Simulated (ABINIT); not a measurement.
**SnS2 (Berndtite-2T): making up for missing bands**

Aim: few bands, with and without a completion of the sum over empty states, for SnS2 (Berndtite-2T).

Program: ABINIT 10.8.3. Level of theory: PBE and many-body steps on it, plane waves. Results are calculated unless marked as measured.

The database entry behind the starting cell differs from later determinations by our own check (c about 0.5 % short), so it need not match the best structure at ambient conditions.

## (1) The starting structure

It takes space group P-3m1 (No. 164, trigonal). Conventional cell: a = 3.639 Å, b = 3.639 Å, c = 5.868 Å, α = 90.00°, β = 90.00°, γ = 120.00°. Nearest to Sn lie 6 S at 2.56 Å. S has 3 Sn at 2.56 Å nearest. Farther neighbours and most contacts between anions are not listed.

The cell and positions come from the Crystallography Open Database and are kept as given unless a step says otherwise.

## (2) Empty states on the mesh, 3×3×4 mesh, 237 bands

This step: ABINIT 10.8.3; DFT, PBE, plane waves, norm-conserving pseudopotentials.

The sums over transitions need many empty states on a uniform mesh; this step solves for them.

run.abi reads:

```
acell 3*1.0 Angstrom
rprim 
  3.639000000016 -0.000000000004 0.000000000000
  -1.819500000005 3.151466444388 0.000000000000
  0.000000000000 0.000000000000 5.868000000000
ntypat 2
znucl 50 16
natom 3
typat 1 2 2
xred 
  0.000000000000 0.000000000000 0.000000000000
  0.333333333333 0.666666666667 0.250000000000
  0.666666666667 0.333333333333 0.750000000000
pp_dirpath "pseudos"
pseudos "Sn.upf, S.upf"
ecut 38
ngkpt 3 3 4
nshiftk 1
shiftk 0 0 0
kptopt 1
chksymbreak 0
iscf -2
irdden 1
istwfk *1
nband 237
nbdbuf 20
tolwfr 1e-09
nstep 60
prtvol 0
indata_prefix "in"
outdata_prefix "out"
tmpdata_prefix "tmp"
```

Launch:

```console
> OMP_NUM_THREADS=1 mpirun -n 4 abinit run.abi > log
```

Numbers of over 12 decimals in the logs are rounded to 6 here.

What it wrote:

```text
.Version 10.8.3 of ABINIT. v10.8.2 released Aug 2026.

 Symmetries : space group P-3 m 1 (#164); Bravais hP (primitive hexag.)
[... echo of the input left out ...]
== DATASET  1 ==================================================================
-   mpi_nproc: 4, omp_nthreads: 1 (-1 if OMP is not activated)

--- !DatasetInfo
iteration_state: {dtset: 1, }
dimensions: {natom: 3, nkpt: 10, mband: 237, nsppol: 1, nspinor: 1, nspden: 1, mpw: 5155, }
cutoff_energies: {ecut:  38.0, pawecutdg:  -1.0, }
[...]
4.26658    4.27110    4.27110    4.28566    4.30704    4.31089    4.33935    4.33935
   4.34175    4.34175    4.36272    4.36272    4.36488    4.36576    4.37699    4.37700
   4.37828    4.39666    4.42276    4.42443    4.42877
 prteigrs : prtvol=0 or 1, do not print more k-points.

== END DATASET(S) ==============================================================
================================================================================

 -outvars: echo values of variables after computation  --------
            nband         237
             nkpt          10
          spgroup         164
 [... the other variables as echoed above ...]

 Calculation completed.
```

Run time: 2.9 min. Hardware: 4 MPI ranks of Arm Neoverse V1, shared host; peak memory 0.52 GiB.

Numbers from this step:

- gap: 1.733 eV
- k of the valence top: 0, 0, 0
- k of the conduction bottom: -0.3333, 0, 0.25
- least direct gap: 1.967 eV
- k points computed: 10
- lowest point of the top converged band, above the valence top: 109.5095 eV

On this mesh the gap is 1.733 eV.

The density comes from a self-consistent run that is not shown.

## (3) Screening, 3×3×4 mesh, 217 bands, screening to 190.5 eV

The RPA dielectric matrix is built and inverted for each q.

This step: RPA screening on PBE, plane waves, norm-conserving pseudopotentials.

Changes to run.abi since step 2:

```diff
@@ -21,10 +21,11 @@
 chksymbreak 0
-iscf -2
-irdden 1
 istwfk *1
-nband 237
-nbdbuf 20
-tolwfr 1e-09
-nstep 60
-prtvol 0
+occopt 1
+irdwfk 1
+optdriver 3
+nband 217
+ecuteps 7
+inclvkb 2
+awtr 1
+symchi 1
 indata_prefix "in"
```

What it wrote:

```text
.Version 10.8.3 of ABINIT. v10.8.2 released Aug 2026.

 Symmetries : space group P-3 m 1 (#164); Bravais hP (primitive hexag.)
[... echo of the input left out ...]
== DATASET  1 ==================================================================
-   mpi_nproc: 4, omp_nthreads: 1 (-1 if OMP is not activated)

--- !DatasetInfo
iteration_state: {dtset: 1, }
dimensions: {natom: 3, nkpt: 10, mband: 217, nsppol: 1, nspinor: 1, nspden: 1, mpw: 5155, }
cutoff_energies: {ecut:  38.0, pawecutdg:  -1.0, }
electrons: {nelect:   3.40000000E+01, charge:   0.00000000E+00, occopt:   1.00000000E+00, tsmear:   1.00000000E-02, }

 SCREENING: Calculation of the susceptibility and dielectric matrices

 Based on a program developped by R.W. Godby, V. Olevano, G. Onida, and L. Reining.
 Incorporated in ABINIT by V. Olevano, G.-M. Rignanese, and M. Torrent.
.Using double precision arithmetic ; gwpc =  8

[... cell and pseudopotentials left out ...]
--------------------------------------------------------------------------------

 ==== K-mesh for the wavefunctions ====
 Number of points in the irreducible wedge :    10
[... list of points left out ...]
 Together with 12 symmetry operations and time-reversal symmetry
 yields    36 points in the full Brillouin Zone.

 ==== Q-mesh for the screening function ====
 Number of points in the irreducible wedge :    10
[... list of points left out ...]
 Together with 12 symmetry operations and time-reversal symmetry
 yields    36 points in the full Brillouin Zone.

 setmesh: FFT mesh size selected  =    24x   24x   45
          total number of points  =        25920

 vcoul_init : cutoff-mode = AUXILIARY_FUNCTION
 q-points for optical limit:   1
     1)      0.000010    0.000020    0.000030

- screening: taking advantage of time-reversal symmetry
- Maximum band index for partially occupied states nbvw = 17
- Remaining bands to be divided among processors   nbcw = 200
- Number of bands treated by each node ~50

 Number of electrons calculated from density =   34.0000; Expected =   34.0000
 average of density, n =  0.074868
 r_s =    1.4719
 omega_plasma =   26.3939 [eV]

 calculating chi0 at frequencies [eV] :
  1    0.000000E+00    0.000000E+00
  2    0.000000E+00    2.639395E+01

--------------------------------------------------------------------------------
  q-point number  1        q = ( 0.000000, 0.000000, 0.000000) [r.l.u.]
--------------------------------------------------------------------------------
[... chi0 elements left out ...]
 For q-point:  0.000010 0.000020 0.000030
  dielectric constant =  10.8522
  dielectric constant without local fields =  12.6282

  Average fulfillment of the sum rule on Im[epsilon] for q-point    1 :     77.72  [%]
[... wings left out ...]
  q-point number  2        q = ( 0.333333, 0.000000, 0.000000) [r.l.u.]
--------------------------------------------------------------------------------
[... chi0 elements left out ...]
  Average fulfillment of the sum rule on Im[epsilon] for q-point    2 :     81.14  [%]

 [... 8 further q-points ...]
```

Elapsed: 3 min, on 4 MPI ranks; peak memory 1.6 GiB; 12 min of CPU time.

This step gave:

* ε∞ with local fields, on this mesh, along the program's q direction: 10.85
* the same without local fields: 12.63
* plasma frequency: 26.39 eV
* plane waves in the screening matrix: 391

Local fields lower ε∞ by 14 %. On a Γ-centred mesh this coarse the value itself is usually too large, while a short band sum pulls it down.

## (4) 217 bands

The self-energy is evaluated for the states that the input lists, and the levels follow from it, in one-shot runs by the linearised quasiparticle equation.

This step: G0W0 on PBE, plane waves, norm-conserving pseudopotentials.

Changes to run.abi since step 3:

```diff
@@ -24,8 +24,17 @@
 irdwfk 1
-optdriver 3
+optdriver 4
 nband 217
+gwcalctyp 0
+ecutsigx 38
+symsigma 1
+nkptgw 2
+kptgw 
+  0.0000000000 0.0000000000 0.0000000000
+  -0.3333333333 0.0000000000 0.2500000000
+bdgw 
+  15 19
+  16 19
 ecuteps 7
-inclvkb 2
-awtr 1
-symchi 1
+irdscr 1
+ppmodel 1
 indata_prefix "in"
```

What it wrote:

```text
.Version 10.8.3 of ABINIT. v10.8.2 released Aug 2026.

 Symmetries : space group P-3 m 1 (#164); Bravais hP (primitive hexag.)
[... echo of the input left out ...]
== DATASET  1 ==================================================================
-   mpi_nproc: 4, omp_nthreads: 1 (-1 if OMP is not activated)

--- !DatasetInfo
iteration_state: {dtset: 1, }
dimensions: {natom: 3, nkpt: 10, mband: 217, nsppol: 1, nspinor: 1, nspden: 1, mpw: 5155, }
cutoff_energies: {ecut:  38.0, pawecutdg:  -1.0, }
electrons: {nelect:   3.40000000E+01, charge:   0.00000000E+00, occopt:   1.00000000E+00, tsmear:   1.00000000E-02, }

 SIGMA: Calculation of the GW corrections

 Based on a program developped by R.W. Godby, V. Olevano, G. Onida, and L. Reining.
 Incorporated in ABINIT by V. Olevano, G.-M. Rignanese, and M. Torrent.
.Using double precision arithmetic ; gwpc =  8

[... cell and pseudopotentials left out ...]
--------------------------------------------------------------------------------

 ==== K-mesh for the wavefunctions ====
 Number of points in the irreducible wedge :    10
[... list of points left out ...]
 Together with 12 symmetry operations and time-reversal symmetry
 yields    36 points in the full Brillouin Zone.

 ==== Q-mesh for screening function ====
 Number of points in the irreducible wedge :    10
[... list of points left out ...]
 Together with 12 symmetry operations and time-reversal symmetry
 yields    36 points in the full Brillouin Zone.

 vcoul_init : cutoff-mode = AUXILIARY_FUNCTION
 q-points for optical limit:   1
     1)      0.000010    0.000020    0.000030
 setmesh: FFT mesh size selected  =    36x   36x   64
          total number of points  =        82944

 Number of electrons calculated from density =   34.0000; Expected =   34.0000
 average of density, n =  0.074868
 r_s =    1.4719
 omega_plasma =   26.3939 [eV]

 === KS Band Gaps ===
  >>>> For spin  1
   Minimum direct gap =   1.9668 [eV], located at k-point      :   0.0000  0.0000  0.0000
   Fundamental gap    =   1.7326 [eV], Top of valence bands at :   0.0000  0.0000  0.0000
                                       Bottom of conduction at :  -0.3333  0.0000  0.2500
 SIGMA fundamental parameters:
 PLASMON POLE MODEL  1
 number of plane-waves for SigmaX                 5155
 number of plane-waves for SigmaC and W            391
 number of plane-waves for wavefunctions          5155
 number of bands                                   217
 number of independent spin polarizations            1
 number of spinorial components                      1
 number of k-points in IBZ                          10
 number of q-points in IBZ                          10
 number of symmetry operations                      12
 number of k-points in BZ                           36
 number of q-points in BZ                           36
 number of frequencies for dSigma/dE                 9
 frequency step for dSigma/dE [eV]                0.25
 number of omega for Sigma on real axis              0
 max omega for Sigma on real axis  [eV]           0.00
 zcut for avoiding poles [eV]                     0.10

 EPSILON^-1 parameters (SCR file):
 dimension of the eps^-1 matrix on file            391
 dimension of the eps^-1 matrix used               391
 number of plane-waves for wavefunctions          5155
 number of bands                                   217
 number of q-points in IBZ                          10
 number of frequencies                               2
 number of real frequencies                          1
 number of imag frequencies                          1

 matrix elements of self-energy operator (all in [eV])

 Perturbative Calculation

--- !SelfEnergy_ee
iteration_state: {dtset: 1, }
kpoint     : [   0.000,    0.000,    0.000, ]
spin       : 1
KS_gap     :    1.967
QP_gap     :    2.993
Delta_QP_KS:    1.026
data: !SigmaeeData |
     Band     E0 <VxcDFT>   SigX SigC(E0)      Z dSigC/dE  Sig(E)    E-E0       E
       15   4.476 -13.684 -16.146   1.728   0.775  -0.290 -14.253  -0.569   3.906
       16   4.476 -13.684 -16.146   1.728   0.775  -0.290 -14.253  -0.569   3.906
       17   4.862 -13.525 -15.648   1.382   0.780  -0.282 -14.103  -0.578   4.284
       18   6.828 -13.105  -9.127  -3.421   0.804  -0.244 -12.657   0.449   7.277
       19   8.516 -10.945  -6.271  -4.153   0.814  -0.228 -10.521   0.424   8.940

--- !SelfEnergy_ee
iteration_state: {dtset: 1, }
kpoint     : [  -0.333,    0.000,    0.250, ]
spin       : 1
KS_gap     :    2.150
QP_gap     :    3.181
Delta_QP_KS:    1.031
data: !SigmaeeData |
     Band     E0 <VxcDFT>   SigX SigC(E0)      Z dSigC/dE  Sig(E)    E-E0       E
       16   4.028 -13.011 -15.554   1.734   0.779  -0.283 -13.641  -0.630   3.397
       17   4.444 -13.515 -15.948   1.679   0.776  -0.288 -14.100  -0.586   3.858
       18   6.594 -12.705  -8.907  -3.244   0.803  -0.245 -12.260   0.445   7.039
       19   9.768 -11.195  -6.414  -4.249   0.807  -0.239 -10.766   0.429  10.197

== END DATASET(S) ==============================================================
================================================================================

 -outvars: echo values of variables after computation  --------
           etotal      0.0000000000E+00
            nband         217
             nkpt          10
          spgroup         164
 [... the other variables as echoed above ...]

 Calculation completed.
```

It took 63 s on 4 MPI ranks; peak memory 1.7 GiB.

Numbers from this step:

| Item | Value |
| --- | --- |
| G0W0 gap on the points computed | 2.755 eV |
| starting gap on the mesh | 1.733 eV |
| k of the valence top | 0, 0, 0 |
| k of the conduction bottom | -0.3333, 0, 0.25 |
| Z at the valence top | 0.78 |
| Z at the conduction bottom | 0.803 |
| least direct G0W0 gap on the computed points | 2.993 eV |

The gap on the mesh goes from 1.73 eV to 2.75 eV, a correction of +1.02 eV.

## (5) Screening, 3×3×4 mesh, 34 bands, screening to 190.5 eV

This step: RPA screening on PBE, plane waves, norm-conserving pseudopotentials.

Changes to run.abi since step 4:

```diff
@@ -24,17 +24,8 @@
 irdwfk 1
-optdriver 4
-nband 217
-gwcalctyp 0
-ecutsigx 38
-symsigma 1
-nkptgw 2
-kptgw 
-  0.0000000000 0.0000000000 0.0000000000
-  -0.3333333333 0.0000000000 0.2500000000
-bdgw 
-  15 19
-  16 19
+optdriver 3
+nband 34
 ecuteps 7
-irdscr 1
-ppmodel 1
+inclvkb 2
+awtr 1
+symchi 1
 indata_prefix "in"
```

What it wrote:

```text
.Version 10.8.3 of ABINIT. v10.8.2 released Aug 2026.

 Symmetries : space group P-3 m 1 (#164); Bravais hP (primitive hexag.)
[... echo of the input left out ...]
== DATASET  1 ==================================================================
-   mpi_nproc: 4, omp_nthreads: 1 (-1 if OMP is not activated)

--- !DatasetInfo
iteration_state: {dtset: 1, }
dimensions: {natom: 3, nkpt: 10, mband: 34, nsppol: 1, nspinor: 1, nspden: 1, mpw: 5155, }
cutoff_energies: {ecut:  38.0, pawecutdg:  -1.0, }
electrons: {nelect:   3.40000000E+01, charge:   0.00000000E+00, occopt:   1.00000000E+00, tsmear:   1.00000000E-02, }

 SCREENING: Calculation of the susceptibility and dielectric matrices

 Based on a program developped by R.W. Godby, V. Olevano, G. Onida, and L. Reining.
 Incorporated in ABINIT by V. Olevano, G.-M. Rignanese, and M. Torrent.
.Using double precision arithmetic ; gwpc =  8

[... cell and pseudopotentials left out ...]
--------------------------------------------------------------------------------

 ==== K-mesh for the wavefunctions ====
 Number of points in the irreducible wedge :    10
[... list of points left out ...]
 Together with 12 symmetry operations and time-reversal symmetry
 yields    36 points in the full Brillouin Zone.

 ==== Q-mesh for the screening function ====
 Number of points in the irreducible wedge :    10
[... list of points left out ...]
 Together with 12 symmetry operations and time-reversal symmetry
 yields    36 points in the full Brillouin Zone.

 setmesh: FFT mesh size selected  =    24x   24x   45
          total number of points  =        25920

 vcoul_init : cutoff-mode = AUXILIARY_FUNCTION
 q-points for optical limit:   1
     1)      0.000010    0.000020    0.000030

- screening: taking advantage of time-reversal symmetry
- Maximum band index for partially occupied states nbvw = 17
- Remaining bands to be divided among processors   nbcw = 17
- Number of bands treated by each node ~4

 Number of electrons calculated from density =   34.0000; Expected =   34.0000
 average of density, n =  0.074868
 r_s =    1.4719
 omega_plasma =   26.3939 [eV]

 calculating chi0 at frequencies [eV] :
  1    0.000000E+00    0.000000E+00
  2    0.000000E+00    2.639395E+01

--------------------------------------------------------------------------------
  q-point number  1        q = ( 0.000000, 0.000000, 0.000000) [r.l.u.]
--------------------------------------------------------------------------------
[... chi0 elements left out ...]
 For q-point:  0.000010 0.000020 0.000030
  dielectric constant =  10.6235
  dielectric constant without local fields =  12.5470

  Average fulfillment of the sum rule on Im[epsilon] for q-point    1 :     24.01  [%]
[... wings left out ...]
  q-point number  2        q = ( 0.333333, 0.000000, 0.000000) [r.l.u.]
--------------------------------------------------------------------------------
[... chi0 elements left out ...]
  Average fulfillment of the sum rule on Im[epsilon] for q-point    2 :     31.18  [%]

 [... 8 further q-points ...]
```

It took 18 s on 4 MPI ranks; peak memory 0.77 GiB.

Numbers from this step:

```
ε∞ with local fields, on this mesh, along the program's q direction : 10.62
the same without local fields                                       : 12.55
plasma frequency                                                    : 26.39 eV
plane waves in the screening matrix                                 : 391
```

[end of part 1 of 2]

[Paths, hosts, dates, memory and timing lines, banners, echoed tables and standing remarks are left out of the program output.]

[Logs are printed without paths, hosts, clocks, repeated set-up lines and the standing remarks that a program may print on its own settings, such as how far it seeks lower states.]

[Runs of the session that timed out or met a known fault of the program may be left out.]

[Hosts, paths, dates, database ids (printed as entryN), source tags and the programs' standing remarks are cut or masked in the printed files.]

[G0W0 gaps are taken among the corrected bands and points alone; a level outside them can change the order at an edge.]

[Where the unnamed code stands beside ABINIT at settings called matched, ABINIT's density can come from a denser mesh and the files from another edition; pairs whose starting gaps differed by over 0.03 eV were left out, so agreement reads better than it is.]
